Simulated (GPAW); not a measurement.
# Magnetic state of Mn2Ga2S5 from several starts

Does Mn2Ga2S5 prefer parallel or opposed moments, or none?

Program: GPAW 26.7.0. Level of theory: PBE with U = 4 eV on Mn d; plane waves with GPAW's PAW setups, scalar-relativistic. Results are calculated unless marked as measured.

## 1. Starting point

Symmetry: P-3m1, No. 164, trigonal system. The conventional cell has a = 3.728 Å, b = 3.728 Å, c = 15.333 Å, α = 90.00°, β = 90.00°, γ = 120.00°. Nearest to Mn lie 6 S at 2.52 to 2.63 Å. Nearest to Ga lie 4 S at 2.23 to 2.38 Å. Nearest to S lie 6 Mn at 2.63 Å. Nearest to S lie 1 Ga at 2.23 Å and 3 Mn at 2.52 Å. Nearest to S lie 3 Ga at 2.38 Å. Farther neighbours and most contacts between anions are not listed.

Coordinates:

```
Mn Ga S
1.0
     3.72795    0.00000    0.00000
    -1.86398    3.22850    0.00000
     0.00000    0.00000   15.33346
Mn Ga S
2 2 5
Direct
  0.33333 0.66667 0.40190
  0.66667 0.33333 0.59810
  0.33333 0.66667 0.82860
  0.66667 0.33333 0.17140
  0.00000 0.00000 0.50000
  0.33333 0.66667 0.68311
  0.66667 0.33333 0.31689
  0.33333 0.66667 0.10589
  0.66667 0.33333 0.89411
```

The cell comes from a database of computed structures and need not be the stable phase.

## 2. Start 1: ferro ++

The parallel start comes first: it fits the smallest cell, keeps the most symmetry and shows whether parallel moments form. A Hubbard U of customary size acts on the open shell; it was not fitted to this crystal.

File order1.py:

```python
import json
import numpy as np
from ase import Atoms
from ase.parallel import paropen, parprint
from gpaw import GPAW

atoms = Atoms(['Mn', 'Mn', 'Ga', 'Ga', 'S', 'S', 'S', 'S', 'S'],
    cell=[[3.72795449, 0.0, 0.0],
         [-1.86397725, 3.22850329, 0.0],
         [0.0, 0.0, 15.333456]],
    scaled_positions=[[0.33333333, 0.66666667, 0.401899],
         [0.66666667, 0.33333333, 0.598101],
         [0.33333333, 0.66666667, 0.828604],
         [0.66666667, 0.33333333, 0.171396],
         [0.0, 0.0, 0.5],
         [0.33333333, 0.66666667, 0.68311],
         [0.66666667, 0.33333333, 0.31689],
         [0.33333333, 0.66666667, 0.105892],
         [0.66666667, 0.33333333, 0.894108]],
    pbc=True,
    magmoms=[4.5, 4.5, 0.0, 0.0, 0.0, 0.0, 0.0, 0.0, 0.0])
atoms.calc = GPAW(mode={'name': 'pw', 'ecut': 550},
    xc='PBE',
    kpts={'size': (8, 8, 2), 'gamma': True},
    occupations={'name': 'fermi-dirac', 'width': 0.02},
    convergence={'density': 1e-05, 'energy': 1e-05},
    maxiter=200,
    setups={'Mn': ':d,4.0'},
    txt='order1.txt')
e = atoms.get_potential_energy(force_consistent=True)
res = {'free_energy': e, 'energy_sigma0': atoms.get_potential_energy(), 'fermi_energy': atoms.calc.get_fermi_level()}
res['moments'] = atoms.get_magnetic_moments().tolist()
res['total'] = atoms.get_magnetic_moment()
parprint('site moments (muB):', np.round(res['moments'], 3))
parprint(f"total moment: {res['total']:.3f} muB")
parprint(f'free energy: {e:.6f} eV')
atoms.calc.write('order1.gpw')
with paropen('results.json', 'w') as f:
    json.dump(res, f)
```

On the command line:

```bash
$ OMP_NUM_THREADS=1 mpirun -n 2 gpaw python order1.py > order1.log
```

The log of the run:

```text
site moments (muB): [4.465 4.465 0.018 0.018 0.072 0.037 0.037 0.016 0.016]
total moment: 9.998 muB
free energy: -50.004945 eV

--- order1.txt ---
Input parameters:
  mode=PW(ecut=550),
  convergence={'density': 1e-05, 'energy': 1e-05},
  kpts=MonkhorstPack(size=(8, 8, 2), gamma=True),
  maxiter=200,
  occupations=Occupations(name='fermi-dirac', width=0.02),
  setups={'Mn': ':d,4.0'},
  xc=XC(name='PBE')

Diagonalizing LCAO Hamiltonian
Converting LCAO to pw mode

            S
        Ga

        S

            Mn

       SMn

            S

            Ga
        S

Atoms  # Å, Bohr magnetons
|   | symbol |         x |        y |         z |    initial magnetic moments |
|---|--------|-----------|----------|-----------|-----------------------------|
| 0 |     Mn | -0.000000 | 2.152336 |  6.162501 | ( 0.0000,  0.0000,  4.5000) |
| 1 |     Mn |  1.863977 | 1.076168 |  9.170955 | ( 0.0000,  0.0000,  4.5000) |
| 2 |     Ga | -0.000000 | 2.152336 | 12.705363 | ( 0.0000,  0.0000,  0.0000) |
| 3 |     Ga |  1.863977 | 1.076168 |  2.628093 | ( 0.0000,  0.0000,  0.0000) |
| 4 |      S |  0.000000 | 0.000000 |  7.666728 | ( 0.0000,  0.0000,  0.0000) |
| 5 |      S | -0.000000 | 2.152336 | 10.474437 | ( 0.0000,  0.0000,  0.0000) |
| 6 |      S |  1.863977 | 1.076168 |  4.859019 | ( 0.0000,  0.0000,  0.0000) |
| 7 |      S | -0.000000 | 2.152336 |  1.623690 | ( 0.0000,  0.0000,  0.0000) |
| 8 |      S |  1.863977 | 1.076168 | 13.709766 | ( 0.0000,  0.0000,  0.0000) |

Unit cell  # Å
| periodic |         x |        y |         z |   lengths |     angles |
|----------|-----------|----------|-----------|-----------|------------|
|      yes |  3.727954 | 0.000000 |  0.000000 |  3.727954 |  90.000000 |
|      yes | -1.863977 | 3.228503 |  0.000000 |  3.727954 |  90.000000 |
|      yes |  0.000000 | 0.000000 | 15.333456 | 15.333456 | 120.000000 |

Number of symmetries: 4

BZ-sampling:
  Number of BZ points: 128
  Number of IBZ points: 42

  Monkhorst-Pack size: [8, 8, 2]
  Monkhorst-Pack shift: [0.0625, 0.0625, 0.25]

K-points  # in reciprocal-cell coordinates
|     |                                coordinates |     weight |
|-----|--------------------------------------------|------------|
|   0 | (  0.00000000,   0.00000000,   0.00000000) | 0.00781250 |
|   1 | (  0.00000000,   0.00000000,   0.50000000) | 0.00781250 |
|   2 | (  0.12500000,  -0.12500000,   0.00000000) | 0.01562500 |
|   3 | (  0.12500000,  -0.12500000,   0.50000000) | 0.01562500 |
|   4 | (  0.12500000,   0.00000000,   0.00000000) | 0.03125000 |
|   5 | (  0.12500000,   0.00000000,   0.50000000) | 0.03125000 |
|   6 | (  0.12500000,   0.12500000,   0.00000000) | 0.01562500 |
|   7 | (  0.12500000,   0.12500000,   0.50000000) | 0.01562500 |
|   8 | (  0.25000000,  -0.25000000,   0.00000000) | 0.01562500 |
|   9 | (  0.25000000,  -0.25000000,   0.50000000) | 0.01562500 |
| ... |                                            |            |
|  41 | (  0.50000000,   0.50000000,   0.50000000) | 0.00781250 |

Plane wave coefficients: 5432
Cutoff: 550.0 eV

Spin-components: 2 (collinear spins)
Bands:           49
Projectors:      47
Spin-degeneracy: 1
Datatype:        complex128

Parallelization:
  kpt:    2
  domain: 1
  band:   1

Density:
  Valence electrons: 66.0
  Components: 2
  Grid points: [21 21 84]
  Charge: 0.0  # |e|

Potential:
  Grid points: [21 21 84]

species:
  Mn:
    name:    Manganese
    Z:       25.0
    valence: 15
    core:    10
    charge:  0.0  # [|e|]
    Hubbard: {U: 4.0,  # eV
              l: 2,
              scale: True}
    compensation charges:
      type: gauss
      rc: 0.38  # [Å]
      lmax: 2
    cutoffs:
      filter: 2.14  # [Å]
      core: 0.86  # [Å]
    projectors
    | kind |    occ | energy [eV] | rcut [Å] |
    |------|--------|-------------|----------|
    |   3s |  2.000 |     -85.859 |    1.275 |
    |   4s |  2.000 |      -5.106 |    1.275 |
    |   3p |  6.000 |     -54.597 |    1.281 |
    |   4p |  0.000 |      -1.371 |    1.281 |
    |   3d |  5.000 |      -6.771 |    1.138 |
    |    d |        |      20.441 |    1.138 |

    Using partial waves for Mn as LCAO basis

  Ga:
    name:    Gallium
    Z:       31.0
    valence: 3
    core:    28
    charge:  0.0  # [|e|]
    compensation charges:
      type: gauss
      rc: 0.37  # [Å]
      lmax: 2
    cutoffs:
      filter: 2.06  # [Å]
      core: 4.17  # [Å]
    projectors
    | kind |    occ | energy [eV] | rcut [Å] |
    |------|--------|-------------|----------|
    |   4s |  2.000 |      -8.945 |    1.164 |
    |   4p |  1.000 |      -2.580 |    1.164 |
    |    s |        |      18.266 |    1.164 |
    |    p |        |      24.631 |    1.164 |
    |    d |        |       0.000 |    1.164 |

    Using partial waves for Ga as LCAO basis

  S:
    name:    Sulfur
    Z:       16.0
    valence: 6
    core:    10
    charge:  0.0  # [|e|]
    compensation charges:
      type: gauss
      rc: 0.24  # [Å]
      lmax: 2
    cutoffs:
      filter: 1.77  # [Å]
      core: 1.66  # [Å]
    projectors
    | kind |    occ | energy [eV] | rcut [Å] |
    |------|--------|-------------|----------|
    |   3s |  2.000 |     -17.254 |    0.974 |
    |   3p |  4.000 |      -7.008 |    0.979 |
    |    s |        |       9.957 |    0.974 |
    |    p |        |      20.203 |    0.979 |
    |    d |        |       0.000 |    0.900 |

    Using partial waves for S as LCAO basis

Reference energy: -223085.618691  # eV

eigensolver:
  PPCG
  Converge bands: occupied
  niter=2

density mixing:
  MSR1-Mixer
  Pratt-step length: 0.05
  Maximum mixing coefficient: 0.75
  Old densities: 10
  SVD Regularization: 0.005
  Good broyden scale: 1.0
  Trust region scale: 1.0
  Backstep threshold: 4.0
  History deletion threshold: 6.0
  Fourier metric: weight=20.0, sigma=0.015

occupation numbers:
  Fermi-Dirac:
    width: 0.0200  # eV

poisson solver:
  ecut: 4400.0  # eV

xc functional:
  name: PBE with 2 nearest neighbor stencil

convergence criteria:
- Maximum integral of absolute [dens]ity change: 1e-05 electrons / valence electron
- Maximum [total energy] change in last 3 cyles: 1e-05 eV / valence electron
- Maximum integral of absolute [eigenst]ate change: 4e-08 eV^2 / valence electron
maximum number of iterations: 200

SCF iterations
|iter     |      energy | eigst |  dens |  magmom |
|---------|-------------|-------|-------|---------|
|iter:   1|  -50.923455 | +0.16 |       |  +9.0108|
|iter:   2|  -50.726839 | -1.29 | -0.97 |  +9.0603|
|iter:   3|  -50.320756 | -1.10 | -1.02 |  +9.5859|
|iter:   4|  -50.173038 | -1.66 | -1.36 |  +9.7684|
|iter:   5|  -50.085823 | -1.72 | -1.58 |  +9.8917|
|iter:   6|  -50.009025 | -2.10 | -1.82 |  +9.9410|
|iter:   7|  -50.004569 | -3.32 | -2.17 |  +9.9922|
|iter:   8|  -50.004798 | -4.28 | -2.78 | +10.0000|
|iter:   9|  -50.004810c| -5.30 | -3.16 |  +9.9989|
|iter:  10|  -50.004822c| -6.03 | -3.56 |  +9.9979|
|iter:  11|  -50.004820c| -6.85 | -3.99 |  +9.9981|
|iter:  12|  -50.004821c| -7.56c| -4.47 |  +9.9980|
|iter:  13|  -50.004821c| -8.02c| -4.90 |  +9.9980|
|iter:  14|  -50.004821c| -8.08c| -5.55c|  +9.9980|

Converged in 14 steps
Energy contributions relative to reference atoms: (reference = -223085.618691)

Energy contributions:
  Kinetic:          97.689665
  Coulomb:         -85.082332
  Zero:              0.583841
  External:          0.000000
  Xc:              -63.195870
  Entropy:          -0.000249
  Spinorbit:         0.000000
  ----------------------------
  Free energy:     -50.004945
  Extrapolated:    -50.004821

dipole moment: (-5.972626, -10.344892, -0.000218)  # |e|*Ang

Total magnetic moment: (0.000000, 0.000000, 9.997986)

Local magnetic moments
|        x |        y |        z |
|----------|----------|----------|
| 0.000000 | 0.000000 | 4.464790 |  # Mn   0
| 0.000000 | 0.000000 | 4.464790 |  # Mn   1
| 0.000000 | 0.000000 | 0.018460 |  # Ga   2
| 0.000000 | 0.000000 | 0.018460 |  # Ga   3
| 0.000000 | 0.000000 | 0.071542 |  # S    4
| 0.000000 | 0.000000 | 0.036933 |  # S    5
| 0.000000 | 0.000000 | 0.036933 |  # S    6
| 0.000000 | 0.000000 | 0.016085 |  # S    7
| 0.000000 | 0.000000 | 0.016085 |  # S    8

Fermi level: 5.511
Eigenvalues  # (at kpt = [0.000, 0.000, 0.000])
| band index |      eig [eV] | occ [0-1] |      eig [eV] | occ [0-1] |
|------------|---------------|-----------|---------------|-----------|
|          0 |       -75.710 |     1.000 |       -70.682 |     1.000 |
|        ... |               |           |               |           |
|         25 |         2.167 |     1.000 |         3.758 |     1.000 |
|         26 |         2.184 |     1.000 |         4.367 |     1.000 |
|         27 |         2.463 |     1.000 |         4.367 |     1.000 |
|         28 |         2.463 |     1.000 |         5.549 |     0.129 |
|         29 |         2.545 |     1.000 |         6.066 |     0.000 |
|         30 |         2.545 |     1.000 |         8.285 |     0.000 |
|         31 |         3.681 |     1.000 |         8.302 |     0.000 |
|         32 |         4.236 |     1.000 |         8.304 |     0.000 |
|         33 |         4.236 |     1.000 |         8.728 |     0.000 |
|         34 |         4.788 |     1.000 |         8.728 |     0.000 |
|         35 |         4.788 |     1.000 |         8.742 |     0.000 |
|         36 |         5.442 |     0.970 |         9.015 |     0.000 |
|         37 |         5.442 |     0.970 |         9.017 |     0.000 |
|         38 |         5.568 |     0.055 |         9.134 |     0.000 |
|         39 |         6.081 |     0.000 |         9.134 |     0.000 |
|         40 |         8.464 |     0.000 |         9.136 |     0.000 |
|        ... |               |           |               |           |
|         48 |        11.222 |     0.000 |        11.892 |     0.000 |

Gap: 0.108 eV
Transition (v -> c):
  (s=0, k=1, n=37, [0.00, 0.00, 0.50]) -> (s=1, k=0, n=28, [0.00, 0.00, 0.00])
Direct/indirect transitions are different
Direct gap: 0.108 eV
Transition at: (s=0->1, k=0, n=37, [0.00, 0.00, 0.00])
```

Elapsed: 4.3 min, on 2 MPI ranks of Arm Neoverse V2, shared host; peak memory 0.92 GiB.

Spin moment in the augmentation sphere by atom:

```csv
atom,spin moment in the augmentation sphere (μB)
Mn1,4.46
Mn2,4.46
Ga3,0.02
Ga4,0.02
S5,0.07
S6,0.04
S7,0.04
S8,0.02
S9,0.02
```

Read from the output:

```yaml
magnetization: 9.998 μB
final_state: ferromagnetic
```

After 14 cycles the largest moment stands at 4.46 μB.

(Part 1 of 2 ends here.)

[Logs and program files are shortened in this print: banners, set-up blocks, solver, clock and traceback lines can be left out without a mark of their own.]

[Logs are printed without paths, hosts, clocks, repeated set-up lines and the standing remarks that a program may print on its own settings, such as how far it seeks lower states.]

[Hosts, paths, dates, database ids (printed as entryN), source tags and the programs' standing remarks are cut or masked in the printed files.]

[Where a cell is said to come from a database of computed structures, the database is the Materials Project.]
